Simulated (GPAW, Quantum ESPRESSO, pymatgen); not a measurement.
# How much do settings and programs move the PBE cell of TePb (Altaite)?

The experiment: a structure determination of TePb (Altaite) (doi:10.1107/S0108270187091509, 1987; from the Crystallography Open Database) gives coordinates of symmetry Fm-3m and, in the standard setting, a = 6.4541 Å, at 298 K. Of 2 other database entries left by a screen for date, conditions and known doubts (one for each paper, copies merged, outliers from papers on other subjects dropped), 2 agree within 0.3 % on the edges; their volumes differ by +0.4 to +0.9 %. An edge of 6.4595 Å at 300 K is reported in pmc:6888120. The calculations give a static lattice, without the thermal and zero-point expansion that the measured cell holds, so a cell somewhat smaller than measured can be the better one. Before PBE is judged against this, how far do numerical settings and the program move its result?

Main program and level: Quantum ESPRESSO 7.5; plane-wave DFT, scalar-relativistic, without spin-orbit coupling; levels PBE, program as each step says.

### Step 1. The structure

Symmetry: Fm-3m, No. 225, cubic system. Conventional cell: a = 6.454 Å, b = 6.454 Å, c = 6.454 Å, α = 90.00°, β = 90.00°, γ = 90.00°. Te has 6 Pb at 3.23 Å nearest. Nearest to Pb lie 6 Te at 3.23 Å. Farther neighbours and most contacts between anions are not listed.

### Step 2. PBE, the base run (Quantum ESPRESSO, GBRV 1.5 ultrasoft)

The work starts with PBE at the base settings of this series. The cutoff is 544 eV.

The input, pw.in:

```
&control
  calculation = 'vc-relax'
  pseudo_dir = './'
  outdir = './tmp'
  disk_io = 'none'
  tstress = .true.
  tprnfor = .true.
  forc_conv_thr = 3.89e-04
  etot_conv_thr = 1.0e-4
  nstep = 60
/
&system
  ibrav = 0
  nat = 2
  ntyp = 2
  ecutwfc = 40
  ecutrho = 240
  occupations = 'smearing'
  smearing = 'fd'
  degauss = 0.00367
/
&electrons
  conv_thr = 1.0e-08
  mixing_beta = 0.4
  electron_maxstep = 120
/
&ions
/
&cell
  press_conv_thr = 0.15
/
ATOMIC_SPECIES
  Te 127.600 te_pbe_v1.uspp.F.UPF
  Pb 207.200 pb_pbe_v1.uspp.F.UPF
CELL_PARAMETERS angstrom
  0.00000000 3.22705000 3.22705000
  3.22705000 0.00000000 3.22705000
  3.22705000 3.22705000 0.00000000
ATOMIC_POSITIONS crystal
  Te 0.50000000 0.50000000 0.50000000
  Pb 0.00000000 0.00000000 0.00000000
K_POINTS automatic
  9 9 9 0 0 0
```

Started as:

```
> OMP_NUM_THREADS=1 mpirun -n 4 pw.x -nk 4 -in pw.in > pw.x.log
```

Log:

```text
Program PWSCF v.7.5 starts

     This program is part of the open-source Quantum ESPRESSO suite
     for quantum simulation of materials; please cite
         "P. Giannozzi et al., J. Phys.:Condens. Matter 21 395502 (2009);
         "P. Giannozzi et al., J. Phys.:Condens. Matter 29 465901 (2017);
         "P. Giannozzi et al., J. Chem. Phys. 152 154105 (2020);
          URL
     in publications or presentations arising from this work. More details at

     Parallel version (MPI & OpenMP), running on       4 processor cores
     Number of MPI processes:                 4
     Threads/MPI process:                     1

     MPI processes distributed on     1 nodes
     365055 MiB available memory on the printing compute node when the environment starts

     Current dimensions of program PWSCF are:
     Max number of different atomic species (ntypx) = 10
     Max number of k-points (npk) =  40000
     Max angular momentum in pseudopotentials (lmaxx) =  4
     Message from routine setup:
     using ibrav=0 with symmetry is DISCOURAGED, use correct ibrav instead

     K-points division:     npool     =       4
     Subspace diagonalization in iterative solution of the eigenvalue problem:
     a serial algorithm will be used

     G-vector sticks info
     --------------------
     sticks:   dense  smooth     PW     G-vecs:    dense   smooth      PW
     Sum        1237     823    253                28571    15473    2637

     Using Slab Decomposition

     bravais-lattice index     =            0
     lattice parameter (alat)  =       8.6242  a.u.
     unit-cell volume          =     453.5693 (a.u.)^3
     number of atoms/cell      =            2
     number of atomic types    =            2
     number of electrons       =        20.00
     number of Kohn-Sham states=           14
     kinetic-energy cutoff     =      40.0000  Ry
     charge density cutoff     =     240.0000  Ry
     scf convergence threshold =      1.0E-08
     mixing beta               =       0.4000
     number of iterations used =            8  plain     mixing
     energy convergence thresh.=      1.0E-04
     force convergence thresh. =      3.9E-04
     press convergence thresh. =      1.5E-01
     Exchange-correlation= SLA  PW   PBE  PBE
                           (   1   4   3   4   0   0   0)
     nstep                     =           60

     celldm(1)=   8.624215  celldm(2)=   0.000000  celldm(3)=   0.000000
     celldm(4)=   0.000000  celldm(5)=   0.000000  celldm(6)=   0.000000

     crystal axes: (cart. coord. in units of alat)
               a(1) = (   0.000000   0.707107   0.707107 )
               a(2) = (   0.707107   0.000000   0.707107 )
               a(3) = (   0.707107   0.707107   0.000000 )

     reciprocal axes: (cart. coord. in units 2 pi/alat)
               b(1) = ( -0.707107  0.707107  0.707107 )
               b(2) = (  0.707107 -0.707107  0.707107 )
               b(3) = (  0.707107  0.707107 -0.707107 )

     PseudoPot. # 1 for Te read from file:
     ./te_pbe_v1.uspp.F.UPF
     Pseudo is Ultrasoft + core correction, Zval =  6.0
     Generated by new atomic code, or converted to UPF format
     Using radial grid of  891 points,  5 beta functions with:
                l(1) =   0
                l(2) =   0
                l(3) =   1
                l(4) =   1
                l(5) =   2
     Q(r) pseudized with  6 coefficients,  rinner =    1.800   1.800   1.800
                                                       1.800   1.800

     PseudoPot. # 2 for Pb read from file:
     ./pb_pbe_v1.uspp.F.UPF
     Pseudo is Ultrasoft + core correction, Zval = 14.0
     Generated by new atomic code, or converted to UPF format
     Using radial grid of  899 points,  6 beta functions with:
                l(1) =   0
                l(2) =   0
                l(3) =   1
                l(4) =   1
                l(5) =   2
[...]
Q(r) pseudized with  6 coefficients,  rinner =    1.000   1.000   1.000
                                                       1.000   1.000

     atomic species   valence    mass     pseudopotential
     Te                6.00   127.60000     Te( 1.00)
     Pb               14.00   207.20000     Pb( 1.00)

     48 Sym. Ops., with inversion, found

   Cartesian axes

     site n.     atom                  positions (alat units)
         1        Te     tau(   1) = (   0.7071068   0.7071068   0.7071068  )
         2        Pb     tau(   2) = (   0.0000000   0.0000000   0.0000000  )

     number of k points=    35  Fermi-Dirac smearing, width (Ry)=  0.0037
     [... k-point list left out ...]

     Dense  grid:    28571 G-vectors     FFT dimensions: (  45,  45,  45)

     Smooth grid:    15473 G-vectors     FFT dimensions: (  36,  36,  36)

     Estimated max dynamical RAM per process >      51.01 MB

     Estimated total dynamical RAM >     183.11 MB

     Check: negative core charge=   -0.000002

     Initial potential from superposition of free atoms

     starting charge      19.9974, renormalised to      20.0000

     negative rho (up, down):  1.623E-02 0.000E+00
     Starting wfcs are   13 randomized atomic wfcs +    1 random wfcs

     total cpu time spent up to now is        0.8 secs

     per-process dynamical memory:    31.2 Mb

[...]
celldm(1)=   8.624215  celldm(2)=   0.000000  celldm(3)=   0.000000
     celldm(4)=   0.000000  celldm(5)=   0.000000  celldm(6)=   0.000000

     crystal axes: (cart. coord. in units of alat)
               a(1) = (  -0.000000   0.719008   0.719008 )
               a(2) = (   0.719008  -0.000000   0.719008 )
               a(3) = (   0.719008   0.719008  -0.000000 )

     reciprocal axes: (cart. coord. in units 2 pi/alat)
               b(1) = ( -0.695403  0.695403  0.695403 )
               b(2) = (  0.695403 -0.695403  0.695403 )
               b(3) = (  0.695403  0.695403 -0.695403 )

     PseudoPot. # 1 for Te read from file:
     ./te_pbe_v1.uspp.F.UPF
     Pseudo is Ultrasoft + core correction, Zval =  6.0
     Generated by new atomic code, or converted to UPF format
     Using radial grid of  891 points,  5 beta functions with:
[...]
Q(r) pseudized with  6 coefficients,  rinner =    1.800   1.800   1.800
                                                       1.800   1.800

     PseudoPot. # 2 for Pb read from file:
     ./pb_pbe_v1.uspp.F.UPF
     Pseudo is Ultrasoft + core correction, Zval = 14.0
     Generated by new atomic code, or converted to UPF format
     Using radial grid of  899 points,  6 beta functions with:
[...]
l(2) =   0
                l(3) =   1
                l(4) =   1
                l(5) =   2
                l(6) =   2
     Q(r) pseudized with  6 coefficients,  rinner =    1.000   1.000   1.000
                                                       1.000   1.000

     atomic species   valence    mass     pseudopotential
     Te                6.00   127.60000     Te( 1.00)
     Pb               14.00   207.20000     Pb( 1.00)

     48 Sym. Ops., with inversion, found

   Cartesian axes

     site n.     atom                  positions (alat units)
         1        Te     tau(   1) = (   0.7190076   0.7190076   0.7190076  )
         2        Pb     tau(   2) = (  -0.0000000  -0.0000000   0.0000000  )

     number of k points=    35  Fermi-Dirac smearing, width (Ry)=  0.0037
     [... k-point list left out ...]

     Dense  grid:    29939 G-vectors     FFT dimensions: (  45,  45,  45)

     Smooth grid:    16361 G-vectors     FFT dimensions: (  36,  36,  36)

     Estimated max dynamical RAM per process >      53.37 MB

     Estimated total dynamical RAM >     191.54 MB

     Check: negative core charge=   -0.000002

     Initial potential from superposition of free atoms

     starting charge      19.9974, renormalised to      20.0000

[...]
Starting wfcs are   13 randomized atomic wfcs +    1 random wfcs

[...]
per-process dynamical memory:    48.7 Mb

     Self-consistent Calculation

[...]
c_bands:  1 eigenvalues not converged
     c_bands:  1 eigenvalues not converged
[...]
total energy              =    -190.71647376 Ry
[...]
iteration #  5     ecut=    40.00 Ry     beta= 0.40
     Davidson diagonalization with overlap
     ethr =  2.51E-08,  avg # of iterations = 11.4

[...]
total cpu time spent up to now is       24.1 secs

     total energy              =    -190.71648691 Ry
     estimated scf accuracy    <       0.00000130 Ry

     iteration #  6     ecut=    40.00 Ry     beta= 0.40
     Davidson diagonalization with overlap
     ethr =  6.52E-09,  avg # of iterations =  2.4

[...]
total cpu time spent up to now is       24.5 secs

     total energy              =    -190.71648700 Ry
     estimated scf accuracy    <       0.00000022 Ry

     iteration #  7     ecut=    40.00 Ry     beta= 0.40
     Davidson diagonalization with overlap
     ethr =  1.11E-09,  avg # of iterations =  6.3

     negative rho (up, down):  1.605E-02 0.000E+00

     total cpu time spent up to now is       24.9 secs

     total energy              =    -190.71648716 Ry
     estimated scf accuracy    <          1.7E-09 Ry

     iteration #  8     ecut=    40.00 Ry     beta= 0.40
     Davidson diagonalization with overlap
     ethr =  8.71E-12,  avg # of iterations = 10.3

     negative rho (up, down):  1.605E-02 0.000E+00

     total cpu time spent up to now is       25.7 secs

     total energy              =    -190.71648717 Ry
     estimated scf accuracy    <          1.5E-09 Ry

     iteration #  9     ecut=    40.00 Ry     beta= 0.40
     Davidson diagonalization with overlap
     ethr =  7.59E-12,  avg # of iterations =  1.0

     negative rho (up, down):  1.605E-02 0.000E+00

     total cpu time spent up to now is       26.0 secs

     End of self-consistent calculation
     [... eigenvalues left out ...]
     the Fermi energy is     7.2316 ev

!    total energy              =    -190.71648717 Ry
     estimated scf accuracy    <          7.0E-11 Ry
     smearing contrib. (-TS)   =      -0.00000014 Ry
     internal energy E=F+TS    =    -190.71648704 Ry

     The total energy is F=E-TS. E is the sum of the following terms:
     one-electron contribution =     -48.31370755 Ry
     hartree contribution      =      35.92283729 Ry
     xc contribution           =     -77.79440160 Ry
     ewald contribution        =    -100.53121518 Ry

     convergence has been achieved in   9 iterations

     negative rho (up, down):  1.605E-02 0.000E+00

     Forces acting on atoms (cartesian axes, Ry/au):

     atom    1 type  1   force =     0.00000000    0.00000000   -0.00000000
     atom    2 type  2   force =    -0.00000000   -0.00000000    0.00000000

     Total force =     0.000000     Total SCF correction =     0.000000

     Computing stress (Cartesian axis) and pressure

     negative rho (up, down):  1.605E-02 0.000E+00
          total   stress  (Ry/bohr**3)                   (kbar)     P=       -0.09
  -0.00000060  -0.00000000  -0.00000000           -0.09       -0.00       -0.00
  -0.00000000  -0.00000060  -0.00000000           -0.00       -0.09       -0.00
  -0.00000000  -0.00000000  -0.00000060           -0.00       -0.00       -0.09

     Message from routine punch:
     Nothing written, as per user request (disk_io='none')

     [... timings left out ...]
=------------------------------------------------------------------------------=
   JOB DONE.
=------------------------------------------------------------------------------=
```

Elapsed: 27 s, on 4 MPI ranks of Arm Neoverse V2, shared host; peak memory 0.36 GiB.

Relaxation path:

```csv
step,energy less that of the first step (eV),largest force (eV/Å),volume (Å³)
1,0.0000,0.0000,67.21
2,-0.0088,0.0000,67.96
3,-0.0159,0.0000,68.78
4,-0.0215,0.0000,70.03
5,-0.0222,0.0000,70.63
6,-0.0222,0.0000,70.66
7,-0.0223,0.0000,70.66
```

```csv
"conventional cell, symmetrised",before,after,change
a (Å),6.454,6.563,+1.7 %
b (Å),6.454,6.563,+1.7 %
c (Å),6.454,6.563,+1.7 %
volume (Å³/atom),33.61,35.33,+5.1 %
```

The relaxed structure:

```xyz
2
Lattice="0.0000 3.2814 3.2814 3.2814 0.0000 3.2814 3.2814 3.2814 0.0000" Properties=species:S:1:pos:R:3 pbc="T T T"
Te    3.2814    3.2814    3.2814
Pb    0.0000    0.0000    0.0000
```

Quantum ESPRESSO ends a cell relaxation with one calculation on a basis chosen anew, whose energy isn't comparable with those of the walk. The program keeps the symmetry of the start, so no distortion to lower symmetry was tested.

Conventional cell: a = 6.5627 Å (+1.68 %); volume 35.332 Å³ an atom.

PBE: volume error +5.1 %.

### Step 3. PBE, cutoff 735 eV

This run takes the base input with another plane-wave cutoff, for wavefunctions and density alike. Stress converges more slowly with the basis than energy does, so cells feel a low cutoff first.

Edit pw.in of step 2 so:

```diff
@@ -15,4 +15,4 @@
   ntyp = 2
-  ecutwfc = 40
-  ecutrho = 240
+  ecutwfc = 54
+  ecutrho = 324
   occupations = 'smearing'
```

Log:

```text
[banner, memory and clock lines left out]
Program PWSCF v.7.5 starts

          URL

     Message from routine setup:
     using ibrav=0 with symmetry is DISCOURAGED, use correct ibrav instead

     G-vector sticks info

     bravais-lattice index     =            0
     lattice parameter (alat)  =       8.6242  a.u.
     unit-cell volume          =     453.5693 (a.u.)^3
     number of atoms/cell      =            2
[...]
Computing stress (Cartesian axis) and pressure

     negative rho (up, down):  1.524E-02 0.000E+00
          total   stress  (Ry/bohr**3)                   (kbar)     P=        0.08
[...]
-0.00000000   0.00000052   0.00000000           -0.00        0.08        0.00
  -0.00000000   0.00000000   0.00000052           -0.00        0.00        0.08

     Message from routine punch:
     Nothing written, as per user request (disk_io='none')

     [... timings left out ...]
[key lines of the parts left out:]
!    total energy              =    -190.71686405 Ry
the Fermi energy is     7.2366 ev
convergence has been achieved in  10 iterations
```

Elapsed: 50 s, on 4 MPI ranks; peak memory 0.46 GiB.

Conventional cell: a = 6.5618 Å (+1.67 %); volume 35.317 Å³ an atom.

PBE, cutoff 735 eV: volume error +5.1 %, against +5.1 % for PBE; the edges move by 0.01 % at most.

### Step 4. PBE, k-mesh 7×7×7

This run takes the base input with another k-mesh, to see whether the cell has converged in Brillouin-zone sampling.

Edit pw.in of step 3 so:

```diff
@@ -15,4 +15,4 @@
   ntyp = 2
-  ecutwfc = 54
-  ecutrho = 324
+  ecutwfc = 40
+  ecutrho = 240
   occupations = 'smearing'
@@ -42,2 +42,2 @@
 K_POINTS automatic
-  9 9 9 0 0 0
+  7 7 7 0 0 0
```

Log:

```text
[banner, memory and clock lines left out]
Program PWSCF v.7.5 starts

          URL

     Message from routine setup:
     using ibrav=0 with symmetry is DISCOURAGED, use correct ibrav instead

     G-vector sticks info

     bravais-lattice index     =            0
     lattice parameter (alat)  =       8.6242  a.u.
     unit-cell volume          =     453.5693 (a.u.)^3
     number of atoms/cell      =            2
[...]
Computing stress (Cartesian axis) and pressure

     negative rho (up, down):  1.605E-02 0.000E+00
          total   stress  (Ry/bohr**3)                   (kbar)     P=       -0.08
[...]
-0.00000000  -0.00000057   0.00000000           -0.00       -0.08        0.00
   0.00000000  -0.00000000  -0.00000057            0.00       -0.00       -0.08

     Message from routine punch:
     Nothing written, as per user request (disk_io='none')

     [... timings left out ...]
[key lines of the parts left out:]
!    total energy              =    -190.71653500 Ry
the Fermi energy is     7.2491 ev
convergence has been achieved in   9 iterations
```

Elapsed: 18 s, on 4 MPI ranks; peak memory 0.35 GiB.

Conventional cell: a = 6.5623 Å (+1.68 %); volume 35.325 Å³ an atom.

PBE, k-mesh 7×7×7: volume error +5.1 %, against +5.1 % for PBE; the edges move by 0.01 % at most.

(Part 1 of 2 ends here.)

[Logs are printed without paths, hosts, clocks, repeated set-up lines and the standing remarks that a program may print on its own settings, such as how far it seeks lower states.]

[Hosts, paths, dates, database ids (printed as entryN), source tags and the programs' standing remarks are cut or masked in the printed files.]

[Quantum ESPRESSO's closing line is left out.]
